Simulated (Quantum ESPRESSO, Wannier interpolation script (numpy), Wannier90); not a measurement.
# FeNi: intrinsic Hall effects, part 3 of 3

How large a transverse current does the Berry curvature of FeNi drive, and how does it follow the filling?

Quantum ESPRESSO and Wannier90; PBE, plane waves, spinors with spin–orbit coupling; Wannier interpolation.

So far. Step 2 (Self-consistent run): The run ends ferromagnetic, in the typed pattern.

## 9. Sums over the zone

Level of this step: Wannier interpolation of PBE plane-wave DFT on spinors with spin-orbit coupling, PseudoDojo norm-conserving fully relativistic potentials; rigid bands, intrinsic parts; majority spin along the axis (Wannier interpolation script (numpy)).

The Berry curvature peaks sharply where spin–orbit coupling splits states near the Fermi energy, so the sum is repeated on finer meshes, and a temperature smooths the occupation step.

A script takes Wannier90's subspace and gauge as they are, with no iterations of its own, and reads the exact spin matrices. Pairs of states closer than 0.02 eV are damped in the spin and orbital sums (the key broadening serves the optics alone). Meshes are rounded to multiples of the Wannier mesh, and the results are averaged over the point group, which imposes its zeros and equalities. Vectors are given as (σ_yz, σ_zx, σ_xy). The axis is that of the majority spin, which the programs print as a positive magnetization (up less down electrons); the magnetic moment of electrons points against their spin, so papers that count along it give the other sign.

Input file berry.in:

```
seed = w
model = wannier90
reduce_mesh = true
fermi_energy = 18.00524
temperature = 300
threads = 4
electrons = 18
moments = 0.000 -0.000 2.785  -0.000 -0.000 0.711
meshes = 35 35 28  80 80 64  120 120 96
outer_window = 9.05 69.99
frozen_window = 9.05 21.01
broadening = 0.2
plane = -0.5 -0.0 -0.5  1 0 0  0 0 1
plane_points = 61
node_window = 0.2
node_mesh = 14
```

Run with:

```bash
> python berry.py berry.in
```

The program printed:

```text
Wannier interpolation of Berry-phase quantities

 bands 74, functions 36, k-points 100 (5 5 4), neighbours 6
 states in the outer window: 64 to 73; frozen: 20 to 24
 subspace: Omega_I = 18.6380 A^2 [...]; least singular value of the projections 2.64e-01; [...]; share on the trial orbitals 0.9797
 total spread 34.3034 A^2
   n      centre (A)                     spread (A^2)
   1    0.0000    0.0000    0.0000     1.6120
   2    0.0000    0.0000    0.0000     1.6214
   3    0.0000    0.0000    0.0000     1.5508
   4    0.0000    0.0000    0.0000     1.5705
   5    0.0000    0.0000    0.0000     1.5161
   6    0.0000    0.0000    0.0000     1.5460
[...]
sums are averaged over 16 operations of the point group (8 with time reversal)
 Fermi level of the model for 18 electrons at 300 K: 18.0694 eV (+64 meV from the typed one)
 model ready after 32 s

 anomalous Hall conductivity at the Fermi level (S/cm)
   mesh            T = 0: yz          zx          xy    |  T: yz          zx          xy       seconds   points summed
   35   35   28          0.0         0.0      -134.0  |         0.0         0.0      -179.2      35.5     34300
   80   80   64          0.0         0.0      -165.7  |         0.0         0.0      -160.1      42.2     40500
  120  120   96          0.0         0.0      -167.5  |         0.0         0.0      -156.4     125.2    118300
 mesh 35 35 28: spin Hall z:xy x:yz y:zx     118.4     188.7     183.5; orbital    1306.2    1788.1    1533.9; Nernst   0.000   0.000  -0.609
 mesh 80 80 64: spin Hall z:xy x:yz y:zx     114.8     271.7     170.0; orbital    1309.5    1823.1    1537.3; Nernst   0.000   0.000  -0.167
 mesh 120 120 96: spin Hall z:xy x:yz y:zx     115.7     261.5     186.0; orbital    1304.7    1810.5    1527.9; Nernst   0.000   0.000  -0.388
 largest part removed by the averaging on the shifted mesh 35 35 28 (noise of model and mesh): ahc 27, shc 57, ohc 32

 at the Fermi level, T = 300 K: states below 18.000, density of states 1.315 /eV a cell
 anomalous Nernst conductivity yz zx xy (A/(m K)):     0.000     0.000    -0.388
 plasma energies xx yy zz (eV):    6.627    6.627    6.199
 spin moment of the model (muB):    0.000    0.000    3.359
 orbital moment about the atoms (muB):   0.0000   0.0000   0.1085
 spin Hall conductivity ((hbar/e) S/cm); rows current, columns field
   x         0.0        0.0        0.0
             0.0        0.0      261.5
             0.0     -186.0        0.0
   y         0.0        0.0     -261.5
             0.0        0.0        0.0
           186.0        0.0        0.0
   z         0.0      115.7        0.0
          -115.7        0.0        0.0
             0.0        0.0        0.0
 orbital (atom-centred) Hall conductivity ((hbar/e) S/cm); rows current, columns field
   x         0.0        0.0        0.0
             0.0        0.0     1810.5
             0.0    -1527.9        0.0
   y         0.0        0.0    -1810.5
             0.0        0.0        0.0
          1527.9        0.0        0.0
   z         0.0     1304.7        0.0
         -1304.7        0.0        0.0
             0.0        0.0        0.0
[...]
curvature map on 61 x 61 points: largest |Omega| x y z (A^2)        1.6        0.0      432.8

 touching points of neighbouring bands within 0.2 eV: 4 found (8 s; the search isn't exhaustive)
    k (fractional)              lower band  E-EF (eV)  Chern number
  -0.1373  -0.4993   0.0000       17      -0.016 line or unresolved
  -0.4993  -0.1373   0.0000       17      -0.016 line or unresolved
   0.4717   0.1438   0.0000       17       0.022 line or unresolved
   0.1438   0.4717   0.0000       17       0.022 line or unresolved

 done after 250 s
```

Elapsed: 4.2 min, on 4 threads of Intel Xeon Platinum 8259CL at 2.50GHz (Skylake/Cascade Lake), shared host; peak memory 0.46 GiB.

Counting electrons on the dense mesh moves the Fermi energy by +64 meV from the typed one; the mesh and smearing of the self-consistent run and the miss of the model all enter. All sums of the script use the moved value.

The model follows the run's bands within 1.5 eV of the Fermi energy to 19 meV r.m.s. and 236 meV at worst, inside the 50 and 400 meV that were set as limits.

On the meshes from coarse to fine the Hall conductivity along the spin axis at 300 K reads -179, -160 and -156 S/cm. The last step changes it by about 2 %.

On the meshes from coarse to fine the spin Hall component z:xy at 300 K reads 118, 115 and 116 (hbar/e) S/cm. The last step changes it by under 1 %, so at the Fermi energy the sum has settled for this model.

T = 300 K, mesh [120, 120, 96]. The anomalous Hall conductivity, xy by shift of the Fermi energy, zero at the neutral filling:

shift of the Fermi energy (eV), anomalous Hall conductivity, xy (S/cm) and a bar from the least value:
```
    -1.50        -40 #########################
    -1.40        547 ##############################
    -1.30        316 ############################
    -1.20       -565 #####################
    -1.10      -2518 #####
    -1.00      -3113 
    -0.90      -2560 #####
    -0.80      -1646 ############
    -0.65       -755 ###################
    -0.55       -787 ###################
    -0.45       -769 ###################
    -0.35       -519 #####################
    -0.25       -318 #######################
    -0.15       -238 ########################
    -0.05       -183 ########################
     0.00       -156 ########################
     0.05       -128 ########################
     0.15       -105 #########################
     0.25        -70 #########################
     0.35        -32 #########################
     0.45         66 ##########################
     0.55        316 ############################
     0.65        286 ############################
     0.80        484 #############################
     0.90        186 ###########################
     1.00       -203 ########################
     1.10        315 ############################
     1.20        490 ##############################
     1.30        134 ###########################
     1.40       -208 ########################
     1.50         29 ##########################
```

T = 300 K, mesh [120, 120, 96]. Spin Hall conductivity, z:xy against shift of the Fermi energy, zero at the neutral filling:

```csv
shift of the Fermi energy (eV),"spin Hall conductivity, z:xy ((hbar/e) S/cm)"
-1.50,-356
-1.35,296
-1.20,569
-1.05,968
-0.95,573
-0.80,596
-0.65,378
-0.50,187
-0.35,159
-0.20,140
-0.05,122
0.00,116
0.05,110
0.20,91.2
0.35,77.9
0.50,140
0.65,252
0.80,359
0.95,38.9
1.05,29.1
1.20,267
1.35,-5.5
1.50,55.7
```

Sign(Ω) log10(1 + |Ω|/Å²), Ω along z of the filled states over k along [1.0, 0.0, 0.0] and k along [0.0, 0.0, 1.0].

Ten even steps from '0' (-0.30) to '9' (0.50), each cell a mean:
```
554433333333344443333333334455
065444333333334433333333444560
865444444333333333333444444568
955444444433333333334444444559
854444444444333333444444444458
754443333334433334433333344457
654433333333310013333333334456
554333333333320023333333333455
543333333333321123333333333345
443333333233322223332333333344
443333332233332233332233333344
443333332233332233332233333344
443333333233322223332333333344
543333333333321123333333333345
554333333333320023333333333455
654433333333310013333333334456
754443333334433334433333344457
854444444444333333444444444458
955444444433333333334444444559
865444444333333333333444444568
065444333333334433333333444560
554433333333344443333333334455
```
Columns: k along [1.0, 0.0, 0.0] from -0.5 to 0.5; rows upwards: k along [0.0, 0.0, 1.0] from -0.5 to 0.5.

Touching points found near the Fermi energy:

```csv
k1,k2,k3,lower band of the model,E - EF (eV),Chern number (0: line or unresolved)
-0.1373,-0.4993,0,17,-0.016,0
-0.4993,-0.1373,0,17,-0.016,0
0.4717,0.1438,0,17,0.022,0
0.1438,0.4717,0,17,0.022,0
```

Lorentzian half width 0.2 eV; sound only where both levels lie in the frozen window. Table of interband conductivity by photon energy:

```csv
photon energy (eV),Re xx = Re yy (S/cm),Re zz (S/cm),Re xy (S/cm),Im xy (S/cm)
0.000,1662,2012,-134,0
0.500,1710,1544,-137,-3
1.000,4385,3582,-187,-19
1.500,6625,5671,-143,-180
2.000,6127,6174,-53,-137
2.500,5726,7470,-35,-148
3.000,5662,5750,-16,-116
3.500,5363,4404,15,-126
4.000,4450,3831,55,-108
4.500,3412,3602,61,-71
5.000,3643,3766,65,-63
5.500,3229,3352,78,-39
6.000,3466,3338,83,1
```

## 10. Spin Hall conductivity by postw90

postw90 gives one component by its own formula, as a check of size and sign.

Input file w.win:

```
(the same file with)
berry = true
berry_task = shc
shc_method = qiao
berry_kmesh = 20 20 16
shc_alpha = 2
shc_beta = 3
shc_gamma = 1
kubo_adpt_smr = false
kubo_smr_fixed_en_width = 0.02
fermi_energy_min = 17.0052
fermi_energy_max = 19.0052
fermi_energy_step = 0.1
```

Run with:

```bash
> OMP_NUM_THREADS=1 mpirun -n 4 postw90.x w > shc.out
```

The program printed:

```text
[excerpt: banners, tables of k-points and intermediate centres left out]
                                    SYSTEM
                                    ------
                              Lattice Vectors (Ang)
                    a_1     2.533000   0.000000   0.000000
                    a_2     0.000000   2.533000   0.000000
                    a_3     0.000000   0.000000   3.582000
                   Unit Cell Volume:      22.98243  (Ang^3)
                        Reciprocal-Space Vectors (Ang^-1)
                    b_1     2.480531   0.000000   0.000000
                    b_2     0.000000   2.480531   0.000000
                    b_3     0.000000   0.000000   1.754100
 *----------------------------------------------------------------------------*
 |   Site       Fractional Coordinate          Cartesian Coordinate (Ang)     |
 +----------------------------------------------------------------------------+
 | fe   1   0.00000   0.00000   0.00000   |    0.00000   0.00000   0.00000    |
 | ni   1   0.50000   0.50000   0.50000   |    1.26650   1.26650   1.79100    |
 *----------------------------------------------------------------------------*
 *-------------------------------- POSTW90 -----------------------------------*
 |  Number of Wannier Functions               :                36             |
 |  Number of electrons per state             :                 1             |
 |  Scissor shift applied to conduction bands :             0.000             |
 |  Number of valence bands                   :       not defined             |
 |  Fermi energy     :      21 steps from   17.005 to   19.005 eV             |
 |  Output verbosity (1=low, 5=high)          :                 1             |
 |  Timing Level (1=low, 5=high)              :                 1             |
[... cut ...]
 +----------------------------------------------------------------------------+
 | Completeness relation is fully satisfied [Eq. (B1), PRB 56, 12847 (1997)]  |
 +----------------------------------------------------------------------------+
 |                  b_k Vectors (Ang^-1) and Weights (Ang^2)                  |
 |                  ----------------------------------------                  |
 |            No.         b_k(x)      b_k(y)      b_k(z)        w_b           |
 |            ---        --------------------------------     --------        |
 +----------------------------------------------------------------------------+
 |                           b_k Directions (Ang^-1)                          |
 |                           -----------------------                          |
 |            No.           x           y           z                         |
 |            ---        --------------------------------                     |
 +----------------------------------------------------------------------------+
 Reading restart information from file w.chk :
 written on   at 21:52:06 ... done
 Reading overlaps from w.mmn in get_AA_R
 Reading spin matrices from w.spn in get_SS_R : Created
 Reading spin matrices from w.spn in get_SHC_R : Created
 Reading overlaps from w.mmn in get_SHC_R
 Properties calculated in module  b e r r y
   * Spin Hall Conductivity
     Qiao's SHC (Phys.Rev.B 98.214402)
     Fermi energy scan
 Calculation started
   k-points       wall      diff
 Interpolation grid: 20 20 16
 Using fixed smearing
       fixed smearing width    0.020 eV
 Output data files related to Spin Hall conductivity:
   * w-shc-fermiscan.dat
 All done: postw90 exiting
```

The component asked for, x:yz, has its spin off the axis of the moments.

T = 0 K, mesh [20, 20, 16]. The spin Hall conductivity, x:yz by shift of the Fermi energy, zero at the Fermi energy typed for the model:

```csv
shift of the Fermi energy (eV),"spin Hall conductivity, x:yz ((hbar/e) S/cm)"
-1.000,1639
-0.900,1501
-0.800,2213
-0.700,669
-0.600,3432
-0.500,1360
-0.400,874
-0.300,344
-0.200,112
-0.100,2094
0.000,-248
0.100,-12.3
0.200,-15.5
0.300,-12.9
0.400,138
0.500,173
0.600,13
0.700,3190
0.800,1448
0.900,709
1.000,1272
```

The scan is centred on the Fermi energy typed for the model. At zero temperature and on this coarse mesh it is a rough check: at zero shift it gives -248, and the dense sum at 300 K gave 262 for this component, at a Fermi energy moved by +64 meV.

## 11. By hand

The volume an atom is 11.49 Å³, and its cube root, d = 2.26 Å, serves as a length scale. One conductance quantum over that length gives (e²/h)/d = 3.874×10⁻⁵ S / 2.26×10⁻⁸ cm = 1714 S/cm. The computed -156 S/cm is -0.09 of that. For a sample with a resistivity of 50 μΩ cm (σ = 2×10⁴ S/cm, a value assumed for the example) the Hall angle would be -156/20000 = -0.78 %.

## 12. Outcome

```json
{
 "state": "ferromagnetic",
 "anomalous Hall conductivity at 300 K (yz, zx, xy)": "0, 0, -156 S/cm",
 "anomalous Nernst conductivity at 300 K": "0, 0, -0.39 A/(m K), in doubt",
 "spin Hall conductivity z:xy (spin:current,field) at 300 K": "116 (hbar/e) S/cm",
 "Wannier functions": "36, miss along the path 19 meV r.m.s. near the Fermi energy"
}
```

In words: At 300 K the intrinsic Hall conductivity along the spin axis is -156 S/cm. The spin Hall conductivity z:xy is 116 (hbar/e) S/cm. In doubt: the Nernst value (not converged in the mesh; not checked against a second model). A shift of the Fermi energy by ±0.1 eV moves the largest component between -214 and -113 S/cm, so doping, disorder or another functional can change it much. The curvature is concentrated in small spots (up to 433 Å² on the map), which is why the sums need dense meshes. In the results only the spin Hall component with the spin along the moments is given; where spin–orbit splittings are small, it also hangs on the damping of close pairs (0.02 eV here). Only the intrinsic part is computed; wherever there are carriers, scattering adds side-jump and skew parts of either sign. The typed magnetic state was kept; it was not shown to be the lowest, and a real sample may order otherwise.

[Logs and program files are shortened in this print: banners, set-up blocks, solver, clock and traceback lines can be left out without a mark of their own.]

[Logs are printed without paths, hosts, clocks, repeated set-up lines and the standing remarks that a program may print on its own settings, such as how far it seeks lower states.]

[Hosts, paths, dates, database ids (printed as entryN), source tags and the programs' standing remarks are cut or masked in the printed files.]

[Where a cell is said to come from a database of computed structures, the database is the Materials Project.]

[Lattice constants of own cells that a recipe calls measured were typed without a cited source.]

[This study's Quantum ESPRESSO runs used version 7.5.]
